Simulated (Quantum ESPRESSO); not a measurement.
## Magnetic state of MnAu4 from several starts

Does MnAu4 prefer parallel or opposed moments, or none?

Calculated with Quantum ESPRESSO 7.5; LDA; plane waves with GBRV 1.5 LDA potentials, no spin-orbit coupling.

**1. The starting structure**

It takes space group I4/m (No. 87, tetragonal). Conventional cell: a = 6.531 Å, b = 6.531 Å, c = 4.002 Å, α = 90.00°, β = 90.00°, γ = 90.00°. Nearest to Mn lie 12 Au at 2.86 to 2.93 Å. Au has 9 Au at 2.85 to 2.98 Å and 3 Mn at 2.86 to 2.93 Å nearest. Farther neighbours are not listed.

The cell comes from Materials Project 2023-11-01, a database of computed structures, and need not be the stable phase.

**2. Start 1: ferro +**

The signs are those of the starting moments on the seeded atoms, the atoms that are given a moment.

File pw.in:

```
&CONTROL
  calculation = 'scf'
  prefix = 'pwscf'
  outdir = './tmp'
  pseudo_dir = './pseudo'
  disk_io = 'nowf'
/
&SYSTEM
  ibrav = 0
  nat = 5
  ntyp = 2
  ecutwfc = 40
  ecutrho = 280
  nbnd = 41
  occupations = 'smearing'
  smearing = 'fd'
  degauss = 0.00734986
  nspin = 2
  starting_magnetization(1) = 0.2333
  starting_magnetization(2) = 0
/
&ELECTRONS
  conv_thr = 1d-08
  electron_maxstep = 150
  mixing_beta = 0.3
/
ATOMIC_SPECIES
Mn     54.9380 mn_lda_v1.5.uspp.F.UPF
Au    196.9666 au_lda_v1.uspp.F.UPF
CELL_PARAMETERS angstrom
  -3.2652766479    3.2652766479    2.0010586799
   3.2652766479   -3.2652766479    2.0010586799
   3.2652766479    3.2652766479   -2.0010586799
ATOMIC_POSITIONS crystal
Mn      0.0000000000    0.0000000000    0.0000000000
Au      0.6015449600    0.7953882600    0.3969332300
Au      0.7953882600    0.3984550400    0.1938433000
Au      0.2046117400    0.6015449600    0.8061567000
Au      0.3984550400    0.2046117400    0.6030667700
K_POINTS automatic
8 8 8 0 0 0
```

On the command line:

```sh
> OMP_NUM_THREADS=1 mpirun -n 4 pw.x -nk 4 -in pw.in > pw.out
```

The log of the run:

```text
Program PWSCF v.7.5 starts

     Message from routine setup:
     using ibrav=0 with symmetry is DISCOURAGED, use correct ibrav instead

     K-points division:     npool     =       4
     Subspace diagonalization in iterative solution of the eigenvalue problem:

     G-vector sticks info
     --------------------
     sticks:   dense  smooth     PW     G-vecs:    dense   smooth      PW
     Sum        1479     841    289                45561    19659    4013

     Using Slab Decomposition

     bravais-lattice index     =            0
     lattice parameter (alat)  =       9.5105  a.u.
     unit-cell volume          =     575.9123 (a.u.)^3
     number of atoms/cell      =            5
     number of atomic types    =            2
     number of electrons       =        59.00
     number of Kohn-Sham states=           41
     kinetic-energy cutoff     =      40.0000  Ry
     charge density cutoff     =     280.0000  Ry
     scf convergence threshold =      1.0E-08
     mixing beta               =       0.3000
     number of iterations used =            8  plain     mixing
     Exchange-correlation= SLA  PZ   NOGX NOGC
                           (   1   1   0   0   0   0   0)

     celldm(1)=   9.510468  celldm(2)=   0.000000  celldm(3)=   0.000000
     celldm(4)=   0.000000  celldm(5)=   0.000000  celldm(6)=   0.000000

     crystal axes: (cart. coord. in units of alat)
               a(1) = (  -0.648809   0.648809   0.397610 )
               a(2) = (   0.648809  -0.648809   0.397610 )
               a(3) = (   0.648809   0.648809  -0.397610 )

     reciprocal axes: (cart. coord. in units 2 pi/alat)
               b(1) = ( -0.000000  0.770643  1.257515 )
               b(2) = (  0.770643 -0.000000  1.257515 )
               b(3) = (  0.770643  0.770643  0.000000 )

     PseudoPot. # 1 for Mn read from file:
     mn_lda_v1.5.uspp.F.UPF
     Pseudo is Ultrasoft + core correction, Zval = 15.0
     Generated by new atomic code, or converted to UPF format
     Using radial grid of  859 points,  6 beta functions with:
                l(1) =   0
                l(2) =   0
                l(3) =   1
                l(4) =   1
                l(5) =   2
                l(6) =   2
     Q(r) pseudized with  8 coefficients,  rinner =    0.950   0.950   0.950
                                                       0.950   0.950

     PseudoPot. # 2 for Au read from file:
     au_lda_v1.uspp.F.UPF
     Pseudo is Ultrasoft + core correction, Zval = 11.0
     Generated by new atomic code, or converted to UPF format
     Using radial grid of  985 points,  7 beta functions with:
                l(1) =   0
                l(2) =   0
                l(3) =   1
                l(4) =   1
                l(5) =   2
                l(6) =   2
                l(7) =   3
     Q(r) pseudized with  6 coefficients,  rinner =    1.900   1.900   1.900
                                                       1.900   1.900   1.900
                                                       1.900

     atomic species   valence    mass     pseudopotential
     Mn               15.00    54.93800     Mn( 1.00)
     Au               11.00   196.96660     Au( 1.00)

     Starting magnetic structure
     atomic species   magnetization
     Mn              0.233
     Au              0.000

      8 Sym. Ops., with inversion, found

   Cartesian axes

     site n.     atom                  positions (alat units)
         1        Mn     tau(   1) = (   0.0000000   0.0000000   0.0000000  )
         2        Au     tau(   2) = (   0.3833012   0.1317666   0.3976096  )
         3        Au     tau(   3) = (  -0.1317666   0.3833012   0.3976096  )
         4        Au     tau(   4) = (   0.7805758   0.2655079   0.0000000  )
         5        Au     tau(   5) = (   0.2655079   0.5170426   0.0000000  )

     number of k points=    78  Fermi-Dirac smearing, width (Ry)=  0.0073
                       cart. coord. in units 2pi/alat
        k(    1) = (   0.0000000   0.0000000   0.0000000), wk =   0.0019531
        k(    2) = (   0.0963303   0.0963303   0.0000000), wk =   0.0078125
        k(    3) = (   0.1926607   0.1926607   0.0000000), wk =   0.0078125
        k(    4) = (   0.2889910   0.2889910   0.0000000), wk =   0.0078125
        k(    5) = (  -0.3853213  -0.3853213   0.0000000), wk =   0.0039062
        [... 73 further k-points ...]

     Dense  grid:    45561 G-vectors     FFT dimensions: (  54,  54,  54)

     Smooth grid:    19659 G-vectors     FFT dimensions: (  40,  40,  40)

     Check: negative core charge=   -0.000010
     Generating pointlists ...
     new r_m :   0.2342 (alat units)  2.2274 (a.u.) for type    1
     new r_m :   0.2335 (alat units)  2.2206 (a.u.) for type    2

     Initial potential from superposition of free atoms

     starting charge      58.4996, renormalised to      59.0000
     Starting wfcs are   49 randomized atomic wfcs

     Self-consistent Calculation

     iteration #  1     ecut=    40.00 Ry     beta= 0.30
     Davidson diagonalization with overlap
     ethr =  1.00E-02,  avg # of iterations =  2.8

     total energy              =    -670.03347856 Ry
     estimated scf accuracy    <       2.41118367 Ry

     total magnetization       =     3.16 Bohr mag/cell
     absolute magnetization    =     3.30 Bohr mag/cell

     iteration #  2     ecut=    40.00 Ry     beta= 0.30
     Davidson diagonalization with overlap
     ethr =  4.09E-03,  avg # of iterations =  2.1

     total energy              =    -669.91831666 Ry
     estimated scf accuracy    <      10.86300904 Ry

     total magnetization       =     1.17 Bohr mag/cell
     absolute magnetization    =     1.20 Bohr mag/cell

     iteration #  3     ecut=    40.00 Ry     beta= 0.30
     Davidson diagonalization with overlap
     ethr =  4.09E-03,  avg # of iterations =  2.0

     total energy              =    -670.83323746 Ry
     estimated scf accuracy    <       0.03404311 Ry

     total magnetization       =     3.82 Bohr mag/cell
     absolute magnetization    =     4.01 Bohr mag/cell

     [... further iterations left out ...]

     iteration # 12     ecut=    40.00 Ry     beta= 0.30
     Davidson diagonalization with overlap
     ethr =  4.71E-09,  avg # of iterations =  1.7

     negative rho (up, down):  0.000E+00 1.272E-04

     total energy              =    -670.84775596 Ry
     estimated scf accuracy    <       0.00000004 Ry

     total magnetization       =     4.09 Bohr mag/cell
     absolute magnetization    =     4.36 Bohr mag/cell

     iteration # 13     ecut=    40.00 Ry     beta= 0.30
     Davidson diagonalization with overlap
     ethr =  6.08E-11,  avg # of iterations =  4.6

     negative rho (up, down):  0.000E+00 1.271E-04

     total energy              =    -670.84775598 Ry
     estimated scf accuracy    <       0.00000004 Ry

     total magnetization       =     4.09 Bohr mag/cell
     absolute magnetization    =     4.36 Bohr mag/cell

     iteration # 14     ecut=    40.00 Ry     beta= 0.30
     Davidson diagonalization with overlap
     ethr =  6.08E-11,  avg # of iterations =  2.0

     negative rho (up, down):  0.000E+00 1.270E-04

     total energy              =    -670.84775598 Ry
     estimated scf accuracy    <       0.00000001 Ry

     total magnetization       =     4.09 Bohr mag/cell
     absolute magnetization    =     4.36 Bohr mag/cell

     iteration # 15     ecut=    40.00 Ry     beta= 0.30
     Davidson diagonalization with overlap
     ethr =  1.73E-11,  avg # of iterations =  2.0

     negative rho (up, down):  0.000E+00 1.270E-04

     Magnetic moment per site  (integrated on atomic sphere of radius R)
     atom   1 (R=0.234)  charge= 13.6934  magn=  3.9218
     atom   2 (R=0.233)  charge=  9.2731  magn=  0.0285
     atom   3 (R=0.233)  charge=  9.2731  magn=  0.0285
     atom   4 (R=0.233)  charge=  9.2731  magn=  0.0285
     atom   5 (R=0.233)  charge=  9.2731  magn=  0.0285

     End of self-consistent calculation

     Number of k-points >= 100: set verbosity='high' to print the bands.

     the Fermi energy is    14.5818 ev

!    total energy              =    -670.84775599 Ry
     estimated scf accuracy    <          5.5E-10 Ry
     smearing contrib. (-TS)   =      -0.00389817 Ry
     internal energy E=F+TS    =    -670.84385781 Ry

     The total energy is F=E-TS. E is the sum of the following terms:
     one-electron contribution =     -79.94023193 Ry
     hartree contribution      =     100.05221826 Ry
     xc contribution           =    -274.59906697 Ry
     ewald contribution        =    -416.35677718 Ry

     total magnetization       =     4.09 Bohr mag/cell
     absolute magnetization    =     4.36 Bohr mag/cell

     convergence has been achieved in  15 iterations

=------------------------------------------------------------------------------=
   JOB DONE.
=------------------------------------------------------------------------------=
```

It took 2.2 min on 4 MPI ranks of Arm Neoverse V1, shared host; peak memory 0.83 GiB.

Spin moment in the atom's sphere by atom:

```tsv
atom	spin moment in the atom's sphere (μB)
Mn1	3.92
Au2	0.03
Au3	0.03
Au4	0.03
Au5	0.03
```

Read from the output:

```
smearing term TS       : 0.05304 eV
magnetization          : 4.086 μB
absolute magnetization : 4.357 μB
final state            : ferromagnetic
```

**3. Start 2: antiferro q=(0,0,1/2) +−**

This order needs a doubled cell of 10 atoms. The wavevector q is in fractions of the reciprocal vectors of the crystal's primitive cell, as the cells of these inputs are built from it; moments change sign between cells as cos(2π q·R).

File pw.in:

```
&CONTROL
  calculation = 'scf'
  prefix = 'pwscf'
  outdir = './tmp'
  pseudo_dir = './pseudo'
  disk_io = 'nowf'
/
&SYSTEM
  ibrav = 0
  nat = 10
  ntyp = 3
  ecutwfc = 40
  ecutrho = 280
  nbnd = 74
  occupations = 'smearing'
  smearing = 'fd'
  degauss = 0.00734986
  nspin = 2
  starting_magnetization(1) = 0.2333
  starting_magnetization(2) = -0.2333
  starting_magnetization(3) = 0
/
&ELECTRONS
  conv_thr = 2d-08
  electron_maxstep = 150
  mixing_beta = 0.3
/
ATOMIC_SPECIES
Mn1    54.9380 mn_lda_v1.5.uspp.F.UPF
Mn2    54.9380 mn_lda_v1.5.uspp.F.UPF
Au    196.9666 au_lda_v1.uspp.F.UPF
CELL_PARAMETERS angstrom
  -3.2652766479    3.2652766479    2.0010586799
   3.2652766479   -3.2652766479    2.0010586799
   6.5305532958    6.5305532958   -4.0021173598
ATOMIC_POSITIONS crystal
Mn1     0.0000000000    0.0000000000    0.0000000000
Mn2     0.0000000000    0.0000000000    0.5000000000
Au      0.6015449600    0.7953882600    0.1984666150
Au      0.6015449600    0.7953882600    0.6984666150
Au      0.7953882600    0.3984550400    0.0969216500
Au      0.7953882600    0.3984550400    0.5969216500
Au      0.2046117400    0.6015449600    0.4030783500
Au      0.2046117400    0.6015449600    0.9030783500
Au      0.3984550400    0.2046117400    0.3015333850
Au      0.3984550400    0.2046117400    0.8015333850
K_POINTS automatic
8 8 4 0 0 0
```

The log of the run:

```text
[banner, memory and clock lines left out]
Program PWSCF v.7.5 starts

     Message from routine setup:
     using ibrav=0 with symmetry is DISCOURAGED, use correct ibrav instead

     bravais-lattice index     =            0
     lattice parameter (alat)  =       9.5105  a.u.
     unit-cell volume          =    1151.8247 (a.u.)^3
     number of atoms/cell      =           10
     number of atomic types    =            3
     number of electrons       =       118.00
     number of Kohn-Sham states=           74
     kinetic-energy cutoff     =      40.0000  Ry
     charge density cutoff     =     280.0000  Ry
     scf convergence threshold =      2.0E-08
     mixing beta               =       0.3000
     number of iterations used =            8  plain     mixing
     Exchange-correlation= SLA  PZ   NOGX NOGC
                           (   1   1   0   0   0   0   0)

     celldm(1)=   9.510468  celldm(2)=   0.000000  celldm(3)=   0.000000
     celldm(4)=   0.000000  celldm(5)=   0.000000  celldm(6)=   0.000000

     crystal axes: (cart. coord. in units of alat)
               a(1) = (  -0.648809   0.648809   0.397610 )
               a(2) = (   0.648809  -0.648809   0.397610 )
               a(3) = (   1.297618   1.297618  -0.795219 )

     reciprocal axes: (cart. coord. in units 2 pi/alat)
               b(1) = ( -0.000000  0.770643  1.257515 )
               b(2) = (  0.770643 -0.000000  1.257515 )
               b(3) = (  0.385321  0.385321  0.000000 )

     PseudoPot. # 1 for Mn read from file:
     mn_lda_v1.5.uspp.F.UPF
     Pseudo is Ultrasoft + core correction, Zval = 15.0

     PseudoPot. # 2 for Mn read from file:
     mn_lda_v1.5.uspp.F.UPF
     Pseudo is Ultrasoft + core correction, Zval = 15.0

     PseudoPot. # 3 for Au read from file:
     au_lda_v1.uspp.F.UPF
     Pseudo is Ultrasoft + core correction, Zval = 11.0

     atomic species   valence    mass     pseudopotential
     Mn1              15.00    54.93800     Mn( 1.00)
     Mn2              15.00    54.93800     Mn( 1.00)
     Au               11.00   196.96660     Au( 1.00)

     Starting magnetic structure
     atomic species   magnetization
     Mn1             0.233
     Mn2            -0.233
     Au              0.000

      4 Sym. Ops., with inversion, found

   Cartesian axes

     site n.     atom                  positions (alat units)
         1        Mn1    tau(   1) = (   0.0000000   0.0000000   0.0000000  )
         2        Mn2    tau(   2) = (   0.6488092   0.6488092  -0.3976096  )
         3        Au     tau(   3) = (   0.3833012   0.1317666   0.3976096  )
         4        Au     tau(   4) = (   1.0321104   0.7805758  -0.0000000  )
         5        Au     tau(   5) = (  -0.1317666   0.3833012   0.3976096  )
         6        Au     tau(   6) = (   0.5170426   1.0321104   0.0000000  )
         7        Au     tau(   7) = (   0.7805758   0.2655079   0.0000000  )
         8        Au     tau(   8) = (   1.4293849   0.9143171  -0.3976096  )
         9        Au     tau(   9) = (   0.2655079   0.5170426   0.0000000  )
        10        Au     tau(  10) = (   0.9143171   1.1658517  -0.3976096  )

     number of k points=    78  Fermi-Dirac smearing, width (Ry)=  0.0073
                       cart. coord. in units 2pi/alat
        k(    1) = (   0.0000000   0.0000000   0.0000000), wk =   0.0039062
        k(    2) = (   0.0963303   0.0963303   0.0000000), wk =   0.0078125
        k(    3) = (  -0.1926607  -0.1926607   0.0000000), wk =   0.0039062
        k(    4) = (   0.0963303  -0.0000000   0.1571894), wk =   0.0156250
        k(    5) = (   0.1926607   0.0963303   0.1571894), wk =   0.0156250
        [... 73 further k-points ...]

     Dense  grid:    91115 G-vectors     FFT dimensions: (  54,  54, 108)

     Smooth grid:    39351 G-vectors     FFT dimensions: (  40,  40,  80)

     Check: negative core charge=   -0.000010
     Generating pointlists ...
     new r_m :   0.2342 (alat units)  2.2274 (a.u.) for type    1
     new r_m :   0.2342 (alat units)  2.2274 (a.u.) for type    2
     new r_m :   0.2335 (alat units)  2.2206 (a.u.) for type    3

     Initial potential from superposition of free atoms

     starting charge     116.9992, renormalised to     118.0000
     Starting wfcs are   98 randomized atomic wfcs

     Self-consistent Calculation

     iteration #  1     ecut=    40.00 Ry     beta= 0.30
     Davidson diagonalization with overlap
     ethr =  1.00E-02,  avg # of iterations =  2.0

     total energy              =   -1340.00653976 Ry
     estimated scf accuracy    <       4.89281675 Ry

     total magnetization       =    -0.00 Bohr mag/cell
     absolute magnetization    =     6.36 Bohr mag/cell

     iteration #  2     ecut=    40.00 Ry     beta= 0.30
     Davidson diagonalization with overlap
     ethr =  4.15E-03,  avg # of iterations =  3.1

     total energy              =   -1339.83455262 Ry
     estimated scf accuracy    <      22.36617507 Ry

     total magnetization       =    -0.00 Bohr mag/cell
     absolute magnetization    =     2.19 Bohr mag/cell

     [... further iterations left out ...]

     iteration # 14     ecut=    40.00 Ry     beta= 0.30
     Davidson diagonalization with overlap
     ethr =  2.67E-10,  avg # of iterations =  4.2

     negative rho (up, down):  1.369E-04 1.369E-04

     total energy              =   -1341.68348066 Ry
     estimated scf accuracy    <       0.00000003 Ry

     total magnetization       =     0.00 Bohr mag/cell
     absolute magnetization    =     8.71 Bohr mag/cell

     iteration # 15     ecut=    40.00 Ry     beta= 0.30
     Davidson diagonalization with overlap
     ethr =  2.88E-11,  avg # of iterations =  3.9

     negative rho (up, down):  1.367E-04 1.367E-04

     Magnetic moment per site  (integrated on atomic sphere of radius R)
     atom   1 (R=0.234)  charge= 13.6883  magn=  3.9505
     atom   2 (R=0.234)  charge= 13.6883  magn= -3.9505
     atom   3 (R=0.233)  charge=  9.2743  magn=  0.0162
     atom   4 (R=0.233)  charge=  9.2743  magn= -0.0162
     atom   5 (R=0.233)  charge=  9.2753  magn=  0.0455
     atom   6 (R=0.233)  charge=  9.2753  magn= -0.0455
     atom   7 (R=0.233)  charge=  9.2753  magn= -0.0455
     atom   8 (R=0.233)  charge=  9.2753  magn=  0.0455
     atom   9 (R=0.233)  charge=  9.2743  magn= -0.0162
     atom  10 (R=0.233)  charge=  9.2743  magn=  0.0162

     End of self-consistent calculation

     Number of k-points >= 100: set verbosity='high' to print the bands.

     the Fermi energy is    14.6469 ev

!    total energy              =   -1341.68348067 Ry
     estimated scf accuracy    <       0.00000001 Ry
     smearing contrib. (-TS)   =      -0.00975263 Ry
     internal energy E=F+TS    =   -1341.67372804 Ry

     The total energy is F=E-TS. E is the sum of the following terms:
     one-electron contribution =    -159.83506204 Ry
     hartree contribution      =     200.08789074 Ry
     xc contribution           =    -549.21300238 Ry
     ewald contribution        =    -832.71355436 Ry

     total magnetization       =     0.00 Bohr mag/cell
     absolute magnetization    =     8.71 Bohr mag/cell

     convergence has been achieved in  15 iterations
```

It took 10 min on 4 MPI ranks; peak memory 1.9 GiB.

Spin moment in the atom's sphere by atom:

```tsv
atom	spin moment in the atom's sphere (μB)
Mn1	3.95
Mn2	-3.95
Au3	0.02
Au4	-0.02
Au5	0.05
Au6	-0.05
Au7	-0.05
Au8	0.05
Au9	-0.02
Au10	0.02
```

Read from the output:

```yaml
smearing_term_ts: 0.1327 eV
magnetization: 0 μB
absolute_magnetization: 8.709 μB
final_state: antiferromagnetic
```

[end of part 1 of 2]

[Logs and program files are shortened in this print: banners, set-up blocks, solver, clock and traceback lines can be left out without a mark of their own.]

[Logs are printed without paths, hosts, clocks, repeated set-up lines and the standing remarks that a program may print on its own settings, such as how far it seeks lower states.]

[Hosts, paths, dates, database ids (printed as entryN), source tags and the programs' standing remarks are cut or masked in the printed files.]

[Where a cell is said to come from a database of computed structures, the database is the Materials Project.]
